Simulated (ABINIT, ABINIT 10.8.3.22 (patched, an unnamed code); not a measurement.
# Quasiparticle gap of Ca2H6Os (Fm-3m) in ABINIT

How does a plane-wave GW calculation on Ca2H6Os (Fm-3m) run from the first input to the gap?

Main program and level: ABINIT 10.8.3.22 (patched build); PBEsol and many-body steps on it, plane waves.

## 1. Starting point

It takes space group Fm-3m (No. 225, cubic). Conventional cell: a = 7.230 Å, b = 7.230 Å, c = 7.230 Å, α = 90.00°, β = 90.00°, γ = 90.00°. Ca has 12 H at 2.56 Å nearest. Nearest to H lie 1 Os at 1.71 Å and 4 H at 2.42 Å and 4 Ca at 2.56 Å. Os has 6 H at 1.71 Å nearest. Farther neighbours are not listed.

The cell and positions are those that the Materials Project relaxed with its own functionals (PBE, PBE+U or r2SCAN), kept fixed. Spin-orbit coupling is left out unless a step names it.

## 2. Ground state

This step: ABINIT 10.8.3.22 (patched build); DFT, PBEsol, plane waves, norm-conserving pseudopotentials.

The ground-state density comes first.

run.abi reads:

```
acell 3*1.0 Angstrom
rprim 
  -0.000000000000 3.614821300000 3.614821300000
  3.614821300000 -0.000000000000 3.614821300000
  3.614821300000 3.614821300000 -0.000000000000
ntypat 3
znucl 20 1 76
natom 9
typat 1 1 2 2 2 2 2 2 3
xred 
  0.250000000000 0.250000000000 0.250000000000
  0.750000000000 0.750000000000 0.750000000000
  0.762819760000 0.237180240000 0.237180240000
  0.237180240000 0.762819760000 0.762819760000
  0.237180240000 0.762819760000 0.237180240000
  0.762819760000 0.237180240000 0.762819760000
  0.237180240000 0.237180240000 0.762819760000
  0.762819760000 0.762819760000 0.237180240000
  0.000000000000 0.000000000000 0.000000000000
pp_dirpath "pseudos"
pseudos "Ca.upf, H.upf, Os.upf"
ecut 33
ngkpt 6 6 6
nshiftk 1
shiftk 0 0 0
kptopt 1
chksymbreak 0
nband 29
occopt 1
tolvrs 1e-10
nstep 60
prtwf 0
optforces 0
optstress 0
indata_prefix "in"
outdata_prefix "out"
tmpdata_prefix "tmp"
```

Command:

```
$ abinit run.abi > log
```

Numbers of over 12 decimals in the logs are rounded to 6 here.

The program printed:

```text
.Version 10.8.3.22 of ABINIT. v10.8.2 released Aug 2026.

 Symmetries : space group Fm -3 m (#225); Bravais cF (face-center cubic)
================================================================================
 Values of the parameters that define the memory need of the present run
     intxc =       0    ionmov =       0      iscf =       7    lmnmax =       8
     lnmax =       8     mgfft =      50  mpssoang =       4    mqgrid =    3001
     natom =       9  nloc_mem =       1    nspden =       1   nspinor =       1
    nsppol =       1      nsym =      48    n1xccc =    2501    ntypat =       3
    occopt =       1   xclevel =       2
-    mband =          29        mffmem =           1         mkmem =          16
       mpw =        5793          nfft =      125000          nkpt =          16
================================================================================
  Rough estimation (10% accuracy) of disk space for files :
================================================================================

--------------------------------------------------------------------------------
------------- Echo of variables that govern the present computation ------------
--------------------------------------------------------------------------------
 -outvars: echo values of preprocessed input variables --------
            acell      1.8897261259E+00  1.8897261259E+00  1.8897261259E+00 Bohr

      chksymbreak           0
             ecut      3.30000000E+01 Hartree
-          fftalg         112

              ixc     -116133
              kpt      0.00000000E+00  0.00000000E+00  0.00000000E+00
                       1.66666667E-01  0.00000000E+00  0.00000000E+00
                       3.33333333E-01  0.00000000E+00  0.00000000E+00
                       5.00000000E-01  0.00000000E+00  0.00000000E+00
                       1.66666667E-01  1.66666667E-01  0.00000000E+00
                       3.33333333E-01  1.66666667E-01  0.00000000E+00
                       5.00000000E-01  1.66666667E-01  0.00000000E+00
                      -3.33333333E-01  1.66666667E-01  0.00000000E+00
                      -1.66666667E-01  1.66666667E-01  0.00000000E+00
   [... 5 further rows ...]
                      -3.33333333E-01  3.33333333E-01  1.66666667E-01
                      -3.33333333E-01  5.00000000E-01  1.66666667E-01
         kptrlatt        6    0    0      0    6    0      0    0    6
          kptrlen      5.79631459E+01
P           mkmem          16
            natom           9
            nband          29
            ngfft          50      50      50
             nkpt          16
            nstep          60
             nsym          48
           ntypat           3
              occ      2.000000  2.000000  2.000000  2.000000  2.000000  2.000000
                       2.000000  2.000000  2.000000  2.000000  2.000000  2.000000
                       2.000000  2.000000  2.000000  2.000000  2.000000  2.000000
                       2.000000  2.000000  2.000000  0.000000  0.000000  0.000000
                       0.000000  0.000000  0.000000  0.000000  0.000000
        optforces           0
        optstress           0
            prtwf           0
            rprim     -0.0000000000E+00  3.6148213000E+00  3.6148213000E+00
[...]
spgroup         225

           tolvrs      1.00000000E-10

             xred      2.5000000000E-01  2.5000000000E-01  2.5000000000E-01
[...]
znucl       20.00000    1.00000   76.00000

================================================================================

 chkinp: Checking input parameters for consistency.

================================================================================
== DATASET  1 ==================================================================
-   mpi_nproc: 1, omp_nthreads: -1 (-1 if OMP is not activated)

--- !DatasetInfo
iteration_state: {dtset: 1, }
dimensions: {natom: 9, nkpt: 16, mband: 29, nsppol: 1, nspinor: 1, nspden: 1, mpw: 5793, }
cutoff_energies: {ecut:  33.0, pawecutdg:  -1.0, }
electrons: {nelect:   4.20000000E+01, charge:   0.00000000E+00, occopt:   1.00000000E+00, tsmear:   1.00000000E-02, }

 Real(R)+Recip(G) space primitive vectors, cartesian coordinates (Bohr,Bohr^-1):
 R(1)=  0.0000000  6.8310223  6.8310223  G(1)= -0.0731955  0.0731955  0.0731955
 R(2)=  6.8310223  0.0000000  6.8310223  G(2)=  0.0731955 -0.0731955  0.0731955
 R(3)=  6.8310223  6.8310223  0.0000000  G(3)=  0.0731955  0.0731955 -0.0731955
 Unit cell volume ucvol=  6.3751014E+02 bohr^3
 Angles (23,13,12)=  6.00000000E+01  6.00000000E+01  6.00000000E+01 degrees

 getcut: wavevector=  0.0000  0.0000  0.0000  ngfft=  50  50  50
         ecut(hartree)=     33.000   => boxcut(ratio)=   2.00226

--- Pseudopotential description ------------------------------------------------
- Ca Generated using ONCVPSP code by D. R. Hamann
- 20.00000  10.00000  180301                  znucl, zion, pspdat
12 -116133 2 -1 1746                          pspcod,pspxc,lmax,lloc,mmax
     nproj     2     2     2     0
  pspatm : epsatm=   12.46101000
         --- l  ekb(1:nproj) -->
[...]
pspatm: atomic psp has been read  and splines computed

- H Generated using ONCVPSP code by D. R. Hamann
-  1.00000   1.00000  180301                  znucl, zion, pspdat
[...]
pspatm : epsatm=    0.35585368
         --- l  ekb(1:nproj) -->
[...]
1   -0.494138
 pspatm: atomic psp has been read  and splines computed

- Os Generated using ONCVPSP code by D. R. Hamann
- 76.00000  16.00000  180301                  znucl, zion, pspdat
12 -116133 3 -1 1328                          pspcod,pspxc,lmax,lloc,mmax
     nproj     2     2     2     2
  pspatm : epsatm=   26.11825285
         --- l  ekb(1:nproj) -->
[...]
pspatm: atomic psp has been read  and splines computed

   2.23336659E+03                                ecore*ucvol(ha*bohr**3)
--------------------------------------------------------------------------------

_setup2: Arith. and geom. avg. npw (full set) are    5770.097    5770.074

================================================================================

--- !BeginCycle
iteration_state: {dtset: 1, }
solver: {iscf: 7, nstep: 60, nline: 4, wfoptalg: 0, }
tolerances: {tolvrs: 1.00E-10, }

     iter   Etot(hartree)      deltaE(h)  residm     vres2
 ETOT  1  -181.97474523611    -1.820E+02 6.281E-02 6.014E+02
 ETOT  2  -182.06910585780    -9.436E-02 1.017E-02 2.324E+02
 ETOT  3  -182.09040153516    -2.130E-02 9.700E-03 1.225E+02
 ETOT  4  -182.10835732956    -1.796E-02 4.525E-03 7.864E-01
 ETOT  5  -182.10841716850    -5.984E-05 1.333E-03 8.280E-02
 ETOT  6  -182.10842636675    -9.198E-06 2.347E-03 2.303E-03
 ETOT  7  -182.10842645690    -9.015E-08 1.017E-03 2.870E-04
 ETOT  8  -182.10842649386    -3.695E-08 2.307E-03 1.070E-05
 ETOT  9  -182.10842649539    -1.534E-09 3.667E-04 4.011E-08
 ETOT 10  -182.10842649539    -5.400E-13 1.102E-03 2.403E-10
 ETOT 11  -182.10842649539    -2.473E-12 1.865E-04 1.599E-10
 ETOT 12  -182.10842649540    -2.103E-12 2.870E-04 2.732E-11

 At SCF step   12       vres2   =  2.73E-11 < tolvrs=  1.00E-10 =>converged.

--- !ResultsGS
iteration_state: {dtset: 1, }
comment   : Summary of ground state results
lattice_vectors:
- [ -0.0000000,   6.8310223,   6.8310223, ]
- [  6.8310223,  -0.0000000,   6.8310223, ]
- [  6.8310223,   6.8310223,  -0.0000000, ]
lattice_lengths: [   9.66052,    9.66052,    9.66052, ]
lattice_angles: [ 60.000,  60.000,  60.000, ] # degrees, (23, 13, 12)
lattice_volume:   6.3751014E+02
convergence: {deltae: -2.103E-12, res2:  2.732E-11, residm:  2.870E-04, diffor:  0.000E+00, }
etotal    :  -1.82108426E+02
entropy   :   0.00000000E+00
fermie    :   1.69893292E-01
cartesian_stress_tensor: null
pressure_GPa: null
xred      :
- [  2.5000E-01,   2.5000E-01,   2.5000E-01, Ca]
- [  7.5000E-01,   7.5000E-01,   7.5000E-01, Ca]
- [  7.6282E-01,   2.3718E-01,   2.3718E-01,  H]
- [  2.3718E-01,   7.6282E-01,   7.6282E-01,  H]
- [  2.3718E-01,   7.6282E-01,   2.3718E-01,  H]
- [  7.6282E-01,   2.3718E-01,   7.6282E-01,  H]
- [  2.3718E-01,   2.3718E-01,   7.6282E-01,  H]
- [  7.6282E-01,   7.6282E-01,   2.3718E-01,  H]
- [  0.0000E+00,   0.0000E+00,   0.0000E+00, Os]
cartesian_forces: null
force_length_stats: {min: null, max: null, mean: null, }

 Integrated electronic density in atomic spheres:
 ------------------------------------------------
 Atom  Sphere_radius  Integrated_density
[...]
================================================================================

 ----iterations are completed or convergence reached----

 Mean square residual over all n,k,spin=   31.899E-07; max=  28.702E-05
 reduced coordinates (array xred) for    9 atoms
[...]
0.237180240000      0.762819760000      0.237180240000
       0.762819760000      0.237180240000      0.762819760000
       0.237180240000      0.237180240000      0.762819760000
       0.762819760000      0.762819760000      0.237180240000
       0.000000000000      0.000000000000      0.000000000000
 rms dE/dt=  0.0000E+00; max dE/dt=  0.0000E+00; dE/dt below (all hartree)
    1       0.000000000000      0.000000000000      0.000000000000
    2       0.000000000000      0.000000000000      0.000000000000
    3       0.000000000000      0.000000000000      0.000000000000
    4       0.000000000000      0.000000000000      0.000000000000
    5       0.000000000000      0.000000000000      0.000000000000
    6       0.000000000000      0.000000000000      0.000000000000
    7       0.000000000000      0.000000000000      0.000000000000
    8       0.000000000000      0.000000000000      0.000000000000
    9       0.000000000000      0.000000000000      0.000000000000

 cartesian coordinates (angstrom) at end:
    1      1.807411     1.807411     1.807411
[...]
5      3.614821     1.714728     3.614821
    6      3.614821     5.514914     3.614821
    7      3.614821     3.614821     1.714728
    8      3.614821     3.614821     5.514914
    9      0.000000     0.000000     0.000000
 length scales=  1.889726125908  1.889726125908  1.889726125908 bohr
              =  1.000000000000  1.000000000000  1.000000000000 angstroms
 prteigrs : about to open file out_EIG
 Fermi (or HOMO) energy (hartree) =   0.16989   Average Vxc (hartree)=  -0.37132
 Eigenvalues (hartree) for nkpt=  16  k points:
 kpt#   1, nband= 29, wtk=  0.00463, kpt=  0.0000  0.0000  0.0000 (reduced coord)
  -2.90982   -1.41872   -1.41872   -1.41872   -1.26379   -1.26222   -0.57168   -0.57168
  -0.57168   -0.56639   -0.56639   -0.56639   -0.08999    0.02372    0.02372    0.09311
   0.09311    0.09311    0.16341    0.16341    0.16341    0.33036    0.33036    0.34590
   0.41192    0.41192    0.41192    0.44611    0.44625
 prteigrs : prtvol=0 or 1, do not print more k-points.

--- !EnergyTerms
iteration_state     : {dtset: 1, }
comment             : Components of total free energy in Hartree
kinetic             :  5.78149834916447E+01
hartree             :  4.48920926403254E+01
xc                  : -3.72244298216183E+01
Ewald energy        : -1.09621101542026E+02
psp_core            :  3.50326442273684E+00
local_psp           : -1.52883198613859E+02
non_local_psp       :  1.14099629273991E+01
total_energy        : -1.82108426495397E+02
total_energy_eV     : -4.95542273201408E+03
band_energy         : -2.47309855334778E+01

== END DATASET(S) ==============================================================
================================================================================

 -outvars: echo values of variables after computation  --------
           etotal     -1.8210842650E+02
            nband          29
             nkpt          16
          spgroup         225
 [... the other variables as echoed above ...]

 Calculation completed.
```

Wall time 2.4 min (1 MPI rank of Arm Neoverse V1, shared host); peak memory 0.12 GiB.

This step gave:

| Property | Result |
| --- | --- |
| total energy | -4955.4227 eV |
| gap | 2.598 eV |
| k of the valence top | -0.3333, 0.5, 0.1667 |
| k of the conduction bottom | 0.5, 0.5, 0 |
| least direct gap | 2.604 eV |

The gap is indirect, with the least direct gap 0.007 eV higher.

(Part 1 of 3 ends here.)

[Paths, hosts, dates, memory and timing lines, banners, echoed tables and standing remarks are left out of the program output.]

[Logs are printed without paths, hosts, clocks, repeated set-up lines and the standing remarks that a program may print on its own settings, such as how far it seeks lower states.]

[Runs of the session that timed out or met a known fault of the program may be left out.]

[Hosts, paths, dates, database ids (printed as entryN), source tags and the programs' standing remarks are cut or masked in the printed files.]

[G0W0 gaps are taken among the corrected bands and points alone; a level outside them can change the order at an edge.]

[Where the unnamed code stands beside ABINIT at settings called matched, ABINIT's density can come from a denser mesh and the files from another edition; pairs whose starting gaps differed by over 0.03 eV were left out, so agreement reads better than it is.]
